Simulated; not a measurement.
## LiNbF6 (R-3): N_F, q = −1

How does the lattice of LiNbF6 (R-3) respond to N_F at charge −1, and which states lie at the filling edge? The model is a cell of 64 host atoms with 1 F taken out and 1 N put in.

Program: an electronic-structure code. Level of theory: plane-wave PAW DFT, PBEsol and r2SCAN; relaxation and single points of a defect supercell at fixed charge in a uniform background. Results are calculated unless marked as measured.

## 1. The structure

The cell holds 64 atoms: 8 Li, 8 Nb, 47 F and 1 N. Cell: a = 11.121 Å, b = 11.121 Å, c = 11.121 Å, α = 60.0°, β = 60.0°, γ = 60.0°. It derives from LiNbF6 (space group R-3). Nearest the centre at fractional (0.379, 0.620, 0.622): N30 at 0.00 Å, Nb58 at 1.90 Å, Li25 at 2.03 Å, F55 at 2.69 Å, F48 at 2.69 Å, F12 at 2.69 Å, F21 at 2.69 Å, F31 at 2.87 Å. The cell carries charge −1.

Screening for the image-charge correction: ε∞ = 2.11, ε0 = 6.37, from a response run on this crystal (DFPT, PBEsol) at that run's own cell.

The cell's shortest repeat is 11.1 Å.

The run is spin-polarised, with the moment locked to 1 μB.

## 2. Geometry, PBEsol

Each atom starts 0.05 Å or so off its site in a random direction: a symmetric start keeps its symmetry, and would miss off-centre moves and Jahn–Teller distortions. Forces are taken at one point at (¼, ¼, ¼). The cell holds 1 electron more than the neutral one, with a uniform background that keeps it neutral on the whole. The electron count is odd, so at least one spin is unpaired; this run locks the moment at 1 μB.

qm1_M1.relax/input.yaml reads:

```yaml
crystal:
  lattice:
    - [5.55828316, 3.20907631, 9.08242326]
    - [-5.55828316, 3.20907631, 9.08242326]
    - [0.0, -6.41815253, 9.08242329]
  atoms:
    - { symbol: Li, position: [0.25, 0.25, 0.25] }
    - { symbol: Nb, position: [0.0, 0.0, 0.0] }
    - { symbol: F, position: [0.12096965, 0.38015616, 0.3779707] }
    - { symbol: F, position: [0.38015616, 0.3779707, 0.12096965] }
    - { symbol: F, position: [0.3779707, 0.12096965, 0.38015616] }
    - { symbol: F, position: [0.37903035, 0.11984384, 0.1220293] }
    - { symbol: F, position: [0.11984384, 0.1220293, 0.37903035] }
    - { symbol: F, position: [0.1220293, 0.37903035, 0.11984384] }
    - { symbol: Li, position: [0.25, 0.25, 0.75] }
    - { symbol: Nb, position: [0.0, 0.0, 0.5] }
    - { symbol: F, position: [0.12096965, 0.38015616, 0.8779707] }
    - { symbol: F, position: [0.38015616, 0.3779707, 0.62096965] }
    - { symbol: F, position: [0.3779707, 0.12096965, 0.88015616] }
    - { symbol: F, position: [0.37903035, 0.11984384, 0.6220293] }
    - { symbol: F, position: [0.11984384, 0.1220293, 0.87903035] }
    - { symbol: F, position: [0.1220293, 0.37903035, 0.61984384] }
    - { symbol: Li, position: [0.25, 0.75, 0.25] }
    - { symbol: Nb, position: [0.0, 0.5, 0.0] }
    - { symbol: F, position: [0.12096965, 0.88015616, 0.3779707] }
    - { symbol: F, position: [0.38015616, 0.8779707, 0.12096965] }
    - { symbol: F, position: [0.3779707, 0.62096965, 0.38015616] }
    - { symbol: F, position: [0.37903035, 0.61984384, 0.1220293] }
    - { symbol: F, position: [0.11984384, 0.6220293, 0.37903035] }
    - { symbol: F, position: [0.1220293, 0.87903035, 0.11984384] }
    - { symbol: Li, position: [0.25, 0.75, 0.75] }
    - { symbol: Nb, position: [0.0, 0.5, 0.5] }
    - { symbol: F, position: [0.12096965, 0.88015616, 0.8779707] }
    - { symbol: F, position: [0.38015616, 0.8779707, 0.62096965] }
    - { symbol: F, position: [0.3779707, 0.62096965, 0.88015616] }
    - { symbol: "N", position: [0.37903035, 0.61984384, 0.6220293] }
    - { symbol: F, position: [0.11984384, 0.6220293, 0.87903035] }
    - { symbol: F, position: [0.1220293, 0.87903035, 0.61984384] }
    - { symbol: Li, position: [0.75, 0.25, 0.25] }
    - { symbol: Nb, position: [0.5, 0.0, 0.0] }
    - { symbol: F, position: [0.62096965, 0.38015616, 0.3779707] }
    - { symbol: F, position: [0.88015616, 0.3779707, 0.12096965] }
    - { symbol: F, position: [0.8779707, 0.12096965, 0.38015616] }
    - { symbol: F, position: [0.87903035, 0.11984384, 0.1220293] }
    - { symbol: F, position: [0.61984384, 0.1220293, 0.37903035] }
    - { symbol: F, position: [0.6220293, 0.37903035, 0.11984384] }
    - { symbol: Li, position: [0.75, 0.25, 0.75] }
    - { symbol: Nb, position: [0.5, 0.0, 0.5] }
    - { symbol: F, position: [0.62096965, 0.38015616, 0.8779707] }
    - { symbol: F, position: [0.88015616, 0.3779707, 0.62096965] }
    - { symbol: F, position: [0.8779707, 0.12096965, 0.88015616] }
    - { symbol: F, position: [0.87903035, 0.11984384, 0.6220293] }
    - { symbol: F, position: [0.61984384, 0.1220293, 0.87903035] }
    - { symbol: F, position: [0.6220293, 0.37903035, 0.61984384] }
    - { symbol: Li, position: [0.75, 0.75, 0.25] }
    - { symbol: Nb, position: [0.5, 0.5, 0.0] }
    - { symbol: F, position: [0.62096965, 0.88015616, 0.3779707] }
    - { symbol: F, position: [0.88015616, 0.8779707, 0.12096965] }
    - { symbol: F, position: [0.8779707, 0.62096965, 0.38015616] }
    - { symbol: F, position: [0.87903035, 0.61984384, 0.1220293] }
    - { symbol: F, position: [0.61984384, 0.6220293, 0.37903035] }
    - { symbol: F, position: [0.6220293, 0.87903035, 0.11984384] }
    - { symbol: Li, position: [0.75, 0.75, 0.75] }
    - { symbol: Nb, position: [0.5, 0.5, 0.5] }
    - { symbol: F, position: [0.62096965, 0.88015616, 0.8779707] }
    - { symbol: F, position: [0.88015616, 0.8779707, 0.62096965] }
    - { symbol: F, position: [0.8779707, 0.62096965, 0.88015616] }
    - { symbol: F, position: [0.87903035, 0.61984384, 0.6220293] }
    - { symbol: F, position: [0.61984384, 0.6220293, 0.87903035] }
    - { symbol: F, position: [0.6220293, 0.87903035, 0.61984384] }
  host:
    repeats: [2, 2, 2]
    atoms:
      - { symbol: Li, position: [0.5, 0.5, 0.5] }
      - { symbol: Nb, position: [0.0, 0.0, 0.0] }
      # ... 6 more atoms of the perfect host
total_charge: -1
basis:
  ecutwfc: 420
  xc_grid: 2
hamiltonian:
  xc: pbesol
kpoints:
  mp_grid: { grid: [1, 1, 1], shift: [0.25, 0.25, 0.25] }
magnetization:
  spin_polarized: true
  initial_magnetization: 1
  spin_locking: { lock_magnetization: hard }
scf:
  occupations: { method: fixed }
  max_iter: 80
output:
  forces: true
  charged_corrections:
    epsilon: 2.11
    static_epsilon: 6.37
    defect_position: [0.37903, 0.619844, 0.622029]
relax:
  f_tol: 0.02
  max_steps: 80
  random_displacement: { amplitude: 0.05, seed: 125 }
checkpoint:
  write: "../qm1_M1.relax.run"
  compress: false
  write_wavefunctions: true
  write_every: 100000
```

Launch:

```
$ dft run input.yaml --threads 4 --pin off --max-ram 7536MiB --backend cpu --events-out ev --progress --plain --runs-dir out
```

Numbers of over 12 decimals in the logs are rounded to 6 here.

Output:

```text
[... repeated set-up lines and file paths are left out, and long positions are rounded to six places ...]
Engine: dft, aarch64-unknown-linux-gnu
Pseudopotentials: kind: paw
Pseudopotential: Li, paw, valence charge 3, recommended cutoff 420 eV (normal), Li.paw
Pseudopotential: Nb, paw, valence charge 13, recommended cutoff 420 eV (normal), Nb.paw
Pseudopotential: F, paw, valence charge 7, recommended cutoff 420 eV (normal), F.paw
Pseudopotential: N, paw, valence charge 5, recommended cutoff 420 eV (normal), N.paw
Functional definition: PBEsol
  exchange = pbesol_x
  correlation = pbesol_c
Crystal: 64 atoms, lattice volume = 972.017 Å³
Basis set: ecut = 420 eV, 18907 PW (Γ), exchange–correlation on 150×150×150 points (8 copies of the dense FFT grid, shifted against one another)
Bands: 296, of which v1, the nominal top of the filled ones, is band 232 counted from 1 (231 counted from 0)
Symmetry: 1 space group operations
k-points: 1
Non-local potential: Li, projectors of the file, l = 0: 3, l = 1: 2, l = 2: 1
Non-local potential: Nb, projectors of the file, l = 0: 3, l = 1: 2, l = 2: 2, l = 3: 1
Non-local potential: F, projectors of the file, l = 0: 2, l = 1: 2, l = 2: 1
Non-local potential: N, projectors of the file, l = 0: 2, l = 1: 2, l = 2: 1
PAW form: soft (Blöchl's): semilocal exchange-correlation on the pseudo side does not see the compensation charge
PAW frozen core: Nb, regenerated for the run's functional, and the local potential with it (the file was generated under x = pbe(κ = 0.804, μ = 0.219515), c = pbe(β = 0.066725))
PAW frozen core: F, regenerated for the run's functional, and the local potential with it (the file was generated under x = pbe(κ = 0.804, μ = 0.219515), c = pbe(β = 0.066725))
PAW frozen core: N, regenerated for the run's functional, and the local potential with it (the file was generated under x = pbe(κ = 0.804, μ = 0.219515), c = pbe(β = 0.066725))
PAW one-centre angular grid: Li, 110 points (default); XC on 64 Gauss nodes
PAW one-centre angular grid: Nb, 590 points (default); XC on 64 Gauss nodes
PAW one-centre angular grid: F, 110 points (default); XC on 64 Gauss nodes
PAW one-centre angular grid: N, 110 points (default); XC on 64 Gauss nodes
Initial density: superposition of atomic densities (chi_scale 0.1, normalization cell, long waves kept (reshape's long-wave potential 0.24 eV rms))
Starting moments: Σ|m| = 1 μB on 64 of 64 sites
Initial wavefunctions: pseudopotential atomic-orbital guess
Functional: x = pbesol(κ = 0.804, μ = 0.123457), c = pbesol(β = 0.046)
SCF iter   1: F=—  HF=-75656.121090 eV  |F-HF|=—  |Δ(HF+E_count)|=         —  Δρ=3.75e-2 (↑3.41e-2 ↓3.75e-2)  dr2=7.20e1  dr2_m=3.81e-1  M=1.000 μB ∫|m|=1.087 μB  β_m=0.30  ethr=3.10e-3  ⟨swp⟩=5.0  Hψ=1751  notcnv=0  defer=115
preconditioner: auto → Resta (q_TF=auto, 2.411 Å⁻¹)  ε∞=3.7  [insulator: Δε(μ)=0.035 eV  Ē_g=14.258 eV  n_scr=258 (ndim 8)  ℏωp=23.3 eV  f_vac=0.202  ε∞_Penn≈3.7]
spin=Collinear: Resta preconditioning applied to the charge; magnetization (m = ρ↑ − ρ↓) channel mixes plain (no charge-response kernel on spin).
SCF iter   2: F=—  HF=-75646.671057 eV  |F-HF|=—  |Δ(HF+E_count)|=    9.45e0  Δρ=2.08e-2 (↑1.71e-2 ↓2.08e-2)  dr2=1.15e1  dr2_m=4.35e-1  M=1.000 μB ∫|m|=1.127 μB  β_m=0.34  ethr=3.10e-3  ⟨swp⟩=3.0  Hψ=933  notcnv=0  defer=109
SCF iter   3: F=—  HF=-75645.480426 eV  |F-HF|=—  |Δ(HF+E_count)|=    1.19e0  Δρ=1.29e-2 (↑1.15e-2 ↓1.29e-2)  dr2=4.86e0  dr2_m=2.77e-1  M=1.000 μB ∫|m|=1.097 μB  β_m=0.51  ethr=2.48e-3  ⟨swp⟩=2.0  Hψ=788  notcnv=0  defer=108
SCF iter   4: F=—  HF=-75644.981703 eV  |F-HF|=—  |Δ(HF+E_count)|=   4.99e-1  Δρ=5.30e-3 (↑4.78e-3 ↓5.30e-3)  dr2=1.12e0  dr2_m=1.06e-2  M=1.000 μB ∫|m|=1.096 μB  β_m=0.51  ethr=1.05e-3  ⟨swp⟩=2.5  Hψ=928  notcnv=0  defer=111
SCF iter   5: F=—  HF=-75644.837592 eV  |F-HF|=—  |Δ(HF+E_count)|=   1.44e-1  Δρ=1.76e-3 (↑1.72e-3 ↓1.76e-3)  dr2=2.14e-1  dr2_m=3.42e-3  M=1.000 μB ∫|m|=1.130 μB  β_m=0.64  ethr=2.42e-4  ⟨swp⟩=2.0  Hψ=973  notcnv=0  defer=118
SCF iter   6: F=—  HF=-75644.874874 eV  |F-HF|=—  |Δ(HF+E_count)|=   3.73e-2  Δρ=2.24e-3 (↑9.69e-4 ↓2.24e-3)  dr2=1.11e-1  dr2_m=7.38e-3  M=1.000 μB ∫|m|=1.309 μB  β_m=0.68  ethr=4.63e-5  ⟨swp⟩=2.0  Hψ=923  notcnv=0  defer=125
SCF iter   7: F=—  HF=-75644.901824 eV  |F-HF|=—  |Δ(HF+E_count)|=   2.69e-2  Δρ=1.16e-3 (↑6.50e-4 ↓1.16e-3)  dr2=5.91e-2  dr2_m=1.29e-3  M=1.000 μB ∫|m|=1.170 μB  β_m=0.60  ethr=2.40e-5  ⟨swp⟩=2.5  Hψ=965  notcnv=0  defer=121
SCF iter   8: F=—  HF=-75644.903780 eV  |F-HF|=—  |Δ(HF+E_count)|=   1.96e-3  Δρ=5.85e-4 (↑3.18e-4 ↓5.85e-4)  dr2=1.05e-2  dr2_m=4.62e-4  M=1.000 μB ∫|m|=1.206 μB  β_m=0.69  ethr=1.28e-5  ⟨swp⟩=3.0  Hψ=784  notcnv=0  defer=125
SCF iter   9: F=—  HF=-75644.907031 eV  |F-HF|=—  |Δ(HF+E_count)|=   3.25e-3  Δρ=2.62e-4 (↑1.64e-4 ↓2.62e-4)  dr2=1.20e-3  dr2_m=1.31e-4  M=1.000 μB ∫|m|=1.242 μB  β_m=0.69  ethr=2.27e-6  ⟨swp⟩=3.0  Hψ=784  notcnv=0  defer=124
SCF iter  10: F=—  HF=-75644.909462 eV  |F-HF|=—  |Δ(HF+E_count)|=   2.43e-3  Δρ=2.52e-4 (↑8.04e-5 ↓2.52e-4)  dr2=9.85e-4  dr2_m=1.44e-4  M=1.000 μB ∫|m|=1.256 μB  β_m=0.85  ethr=2.59e-7  ⟨swp⟩=2.0  Hψ=956  notcnv=0  defer=124
SCF iter  11: F=—  HF=-75644.909710 eV  |F-HF|=—  |Δ(HF+E_count)|=   2.48e-4  Δρ=2.32e-4 (↑1.08e-4 ↓2.32e-4)  dr2=8.67e-4  dr2_m=1.02e-4  M=1.000 μB ∫|m|=1.237 μB  β_m=0.79  ethr=2.13e-7  ⟨swp⟩=3.0  Hψ=869  notcnv=0  defer=124
SCF iter  12: F=—  HF=-75644.909767 eV  |F-HF|=—  |Δ(HF+E_count)|=   5.68e-5  Δρ=1.59e-4 (↑9.02e-5 ↓1.59e-4)  dr2=3.11e-4  dr2_m=5.37e-5  M=1.000 μB ∫|m|=1.244 μB  β_m=0.80  ethr=1.87e-7  ⟨swp⟩=2.5  Hψ=908  notcnv=0  defer=124
SCF iter  13: F=—  HF=-75644.909902 eV  |F-HF|=—  |Δ(HF+E_count)|=   1.35e-4  Δρ=1.65e-4 (↑6.52e-5 ↓1.65e-4)  dr2=6.51e-4  dr2_m=4.87e-5  M=1.000 μB ∫|m|=1.237 μB  β_m=0.47  ethr=6.71e-8  ⟨swp⟩=3.0  Hψ=1083  notcnv=0  defer=124
SCF iter  14: F=—  HF=-75644.909950 eV  |F-HF|=—  |Δ(HF+E_count)|=   4.84e-5  Δρ=1.55e-4 (↑3.11e-5 ↓1.55e-4)  dr2=4.62e-4  dr2_m=4.95e-5  M=1.000 μB ∫|m|=1.254 μB  β_m=0.72  ethr=6.71e-8  ⟨swp⟩=2.5  Hψ=1132  notcnv=0  defer=118
SCF iter  15: F=—  HF=-75644.909986 eV  |F-HF|=—  |Δ(HF+E_count)|=   3.54e-5  Δρ=6.93e-5 (↑4.41e-5 ↓6.93e-5)  dr2=1.11e-4  dr2_m=7.54e-6  M=1.000 μB ∫|m|=1.246 μB  β_m=0.63  ethr=6.71e-8  ⟨swp⟩=3.0  Hψ=931  notcnv=0  defer=118
SCF iter  16: F=—  HF=-75644.909984 eV  |F-HF|=—  |Δ(HF+E_count)|=   1.68e-6  Δρ=3.14e-5 (↑1.28e-5 ↓3.14e-5)  dr2=1.45e-5  dr2_m=2.45e-6  M=1.000 μB ∫|m|=1.245 μB  β_m=0.82  ethr=2.39e-8  ⟨swp⟩=3.0  Hψ=880  notcnv=0  defer=117
[...]
relax step   5: F+E_penalty+E_count = -75646.61819187 eV  Δ(F+E_penalty+E_count) = -1.920e-2 eV  max|allowed force component| = 1.010e-1 eV/Å  Δτ_max = 0.0445 Å  (10 SCF iters, dr2 threshold 1.61e-6 eV, accepted)
relax step   6: F+E_penalty+E_count = -75646.62565996 eV  Δ(F+E_penalty+E_count) = -7.468e-3 eV  max|allowed force component| = 5.706e-2 eV/Å  Δτ_max = 0.0358 Å  (8 SCF iters, dr2 threshold 2.33e-6 eV, accepted)
relax step   7: F+E_penalty+E_count = -75646.62668324 eV  Δ(F+E_penalty+E_count) = -1.023e-3 eV  max|allowed force component| = 1.756e-1 eV/Å  Δτ_max = 0.0980 Å  (10 SCF iters, dr2 threshold 1.04e-6 eV, accepted)
relax step   8: F+E_penalty+E_count = -75646.63055583 eV  Δ(F+E_penalty+E_count) = -3.873e-3 eV  max|allowed force component| = 1.771e-2 eV/Å  Δτ_max = 0.0355 Å  (7 SCF iters, dr2 threshold 9.84e-6 eV, accepted)
iter 1 solved again at ethr=1.33e-10 eV; its pass at ethr=3.10e-3 eV (dr2=6.16e-7 eV) is discarded
SCF iter   1: F=—  HF=-75646.630556 eV  |F-HF|=—  |Δ(HF+E_count)|=         —  Δρ=7.29e-6 (↑3.88e-6 ↓7.29e-6)  dr2=6.15e-7  dr2_m=1.58e-7  M=1.000 μB ∫|m|=1.110 μB  β_m=0.30  ethr=1.33e-10  ⟨swp⟩=1.0  Hψ=1376  notcnv=0  defer=102
SCF iter   2: F=—  HF=-75646.630556 eV  |F-HF|=—  |Δ(HF+E_count)|=   1.07e-7  Δρ=5.88e-6 (↑2.50e-6 ↓5.88e-6)  dr2=3.38e-7  dr2_m=1.13e-7  M=1.000 μB ∫|m|=1.110 μB  β_m=0.65  ethr=1.33e-10  ⟨swp⟩=2.0  Hψ=785  notcnv=0  defer=102
SCF iter   3: F=—  HF=-75646.630556 eV  |F-HF|=—  |Δ(HF+E_count)|=   3.15e-7  Δρ=3.95e-6 (↑2.20e-6 ↓3.95e-6)  dr2=2.02e-7  dr2_m=3.70e-8  M=1.000 μB ∫|m|=1.110 μB  β_m=0.68  ethr=7.29e-11  ⟨swp⟩=2.5  Hψ=910  notcnv=0  defer=102
iter 4 did not close the SCF: its close was put off for a magnetic moment that had not settled (scf_convergence_deferred on its scf_iter line)
SCF iter   4: F=-75646.630556 eV  HF=-75646.630556 eV  |F-HF|=9.02e-9  |Δ(HF+E_count)|=   8.60e-8  Δρ=1.35e-6 (↑8.44e-7 ↓1.35e-6)  dr2=2.63e-8  dr2_m=5.78e-9  M=1.000 μB ∫|m|=1.110 μB  β_m=0.77  ethr=2.16e-11  ⟨swp⟩=1.5  Hψ=1828  notcnv=0
iter 5 did not close the SCF: its close was put off for a magnetic moment that had not settled (scf_convergence_deferred on its scf_iter line)
SCF iter   5: F=-75646.630556 eV  HF=-75646.630556 eV  |F-HF|=9.33e-9  |Δ(HF+E_count)|=   6.39e-9  Δρ=9.27e-7 (↑5.85e-7 ↓9.27e-7)  dr2=1.79e-8  dr2_m=1.98e-9  M=1.000 μB ∫|m|=1.110 μB  β_m=0.80  ethr=5.68e-12  ⟨swp⟩=1.0  Hψ=1542  notcnv=0
SCF iter   6: F=-75646.630556 eV  HF=-75646.630556 eV  |F-HF|=1.80e-9  |Δ(HF+E_count)|=   2.36e-9  Δρ=5.38e-7 (↑3.57e-7 ↓5.38e-7)  dr2=4.29e-9  dr2_m=5.84e-10  M=1.000 μB ∫|m|=1.110 μB  ethr=3.86e-12  ⟨swp⟩=1.0  Hψ=1509  notcnv=0
SCF 9 converged in 6 iterations: F = -75646.630556 eV  dr2 = 4.29e-9
relax step   9: F+E_penalty+E_count = -75646.63055615 eV  Δ(F+E_penalty+E_count) = -3.197e-7 eV  max|allowed force component| = 1.770e-2 eV/Å  Δτ_max = 0.0000 Å  (6 SCF iters, accepted)
NSCF: frozen V_eff on 1 k-points
the band table was solved once a step of the walk had ended and its energy, with any forces and stress, was formed, with the checks that follow a solve (2444 applications of the Hamiltonian). They found nothing against the state; [...]
SCF converged after 6 iterations
Stability checked in part: among states of this total moment the steps that led to this state did not find it unstable. No probe was made; neither looks for a lower state of another moment (fixed_total_moment; see scf.lower_state_search)
Magnetization: 1.0000 μB (232.0000 up, 231.0000 down)
Absolute magnetization: 1.1167 μB (∫|ρ↑−ρ↓|, with the PAW one-centre terms)
Spin contamination: 0.0064 ħ² per cell (⟨S²⟩ above its minimum at these occupations)
Per-site moments (μB) at R_I (Å): [(-6.341309396915546e-8, 0.835035), (-1.8384937559032418e-6, 0.782890), (3.4070883224187675e-7, 0.785717), [... 61 left out ...]
Free energy (F): -75646.630556 eV
Harris-Foulkes:  -75646.630556 eV  (|F-HF|=1.80e-9)
Internal energy: -75646.630556 eV  (E = F + TS)
E sigma→0 (E₀):  -75646.630556 eV
Fermi energy:    2.619630 (↑ 2.196295, ↓ 2.619630) eV
--- Per-component energies (eV) ---
  E_band       = -5678.207846
  E_kinetic    = 13117.150740
  E_local      = -48304.865180  (includes V_loc(G=0)·N_el)
  E_nonlocal   = 4167.861110
  E_hartree    = 18012.496664
  E_xc         = -5221.700645
  E_vxc        = -6630.723849  (∫ρ·V_xc dr)
  E_paw        = -33504.000254  (= ΣΔE_a)
  E_vpaw       = -4052.720944  (= ΣTr[D̂ρ^β])
  E_aug_tail   = 0.096222  (compensation charges beyond the density's cutoff)
  E_ewald      = -23917.201788
  E_core_change = 3.532574  (= ΣΔE_core)
  E_smearing   = -0.000000  (= −TS)
  E_closure    = 0.000000  (closes the sum)
  E_deformation_potential = -9.695129  (in the stress; not in F)
  Σ components = -75646.630556   (vs F -75646.630556, Δ=0.00e0)
--- Forces (eV/Å), atoms counted from 1 ---
  atom   1  Li    -0.00031241    -0.00265669    -0.00090011
  atom   2  Nb    -0.00358799     0.00540754    -0.00726678
  [... 9 atoms left out ...]
  atom  12  F      0.00545143    -0.01025496    -0.01248315
  [... 8 atoms left out ...]
  atom  21  F     -0.00075266    -0.00295064     0.00303309
  [... 3 atoms left out ...]
  atom  25  Li    -0.00048147    -0.00108256     0.00003736
  [... 2 atoms left out ...]
  atom  28  F      0.00146115    -0.00330830    -0.00319848
  [... 1 atom left out ...]
  atom  30  N     -0.00048316    -0.00741191     0.00613379
  atom  31  F      0.00182031     0.00117205     0.00123613
  atom  32  F     -0.00803744     0.00631311    -0.00943089
  [... 15 atoms left out ...]
  atom  48  F     -0.00970952     0.00742732    -0.00864597
  [... 6 atoms left out ...]
  atom  55  F      0.00320854     0.01769653     0.00632934
  [... 2 atoms left out ...]
  atom  58  Nb    -0.00386554    -0.00853029     0.01224400
  [... 6 atoms left out ...]
  max |Σ_I F_I| component: 2.02e-5 eV/Å
--- Charged-cell corrections in eV (Makov–Payne, q = -1.000 e, ε = 6.370) ---
  F (periodic)     = -75646.630556  (uncorrected; the corrections below are reported, never added to it)
  E_corr1          = +0.329557  (monopole, q²α_M/2εL)
  F Makov-Payne    = -75646.300999  (F + E_corr1; no measured alignment; for a localised charge, not one spread in a band: unchecked)
  no potential alignment in this run, which stands beside a crystal: run the host's input off dft write-host-input, and read the two finished runs by dft place-levels (neither reads a slab, a wire or a sheet, whose cell leaves a vacuum)
--- Band table (eV) ---
  k-point 0 ↑: bands = ["-54.7349", "-54.7328", "-54.6925", "-54.6808", [... 288 left out ...] "12.4768", "12.4972", "12.6372", "12.6655"]
  k-point 0 ↓: bands = ["-54.7349", "-54.7328", "-54.6923", "-54.6806", [... 288 left out ...] "12.4886", "12.5186", "12.6435", "12.6845"]
--- Relaxed structure (9 steps of the walk, 9 accepted, 0 SCFs on fresh bases) ---
  F+E_penalty+E_count = -75646.63055615 eV   max|allowed force component| = 1.770e-2 eV/Å
  atoms:
    - { symbol: Li, position: [0.250068, 0.250153, 0.249958] }
    - { symbol: Nb, position: [-0.001905, 0.002124, 0.000335] }
    [... 9 atoms left out ...]
    - { symbol: F, position: [0.380435, 0.371581, 0.603066] }
    [... 8 atoms left out ...]
    - { symbol: F, position: [0.364607, 0.632212, 0.384119] }
    [... 3 atoms left out ...]
    - { symbol: Li, position: [0.258687, 0.741234, 0.748812] }
    [... 2 atoms left out ...]
    - { symbol: F, position: [0.374458, 0.882827, 0.623205] }
    [... 1 atom left out ...]
    - { symbol: N, position: [0.398799, 0.598997, 0.638513] }
    - { symbol: F, position: [0.116120, 0.626656, 0.884576] }
    - { symbol: F, position: [0.125193, 0.873399, 0.619167] }
    [... 15 atoms left out ...]
    - { symbol: F, position: [0.627746, 0.374525, 0.618021] }
    [... 6 atoms left out ...]
    - { symbol: F, position: [0.622998, 0.624356, 0.355019] }
    [... 2 atoms left out ...]
    - { symbol: Nb, position: [0.493931, 0.505617, 0.501332] }
    [... 6 atoms left out ...]
```

It took 4.2 min on 4 threads of Arm Neoverse V2, shared host; peak memory 3.1 GiB.

(Part 1 of 2 ends here.)

[Logs are printed without paths, hosts, clocks, repeated set-up lines and the standing remarks that a program may print on its own settings, such as how far it seeks lower states.]

[Hosts, paths, dates, database ids (printed as entryN), source tags and the programs' standing remarks are cut or masked in the printed files.]

[A defect's name tells the site on which it was built; relaxed atoms can leave that site.]

[For some hosts the program warned that the k-mesh of the response run may be too coarse for force constants and the static dielectric constant; such warnings are not shown here.]
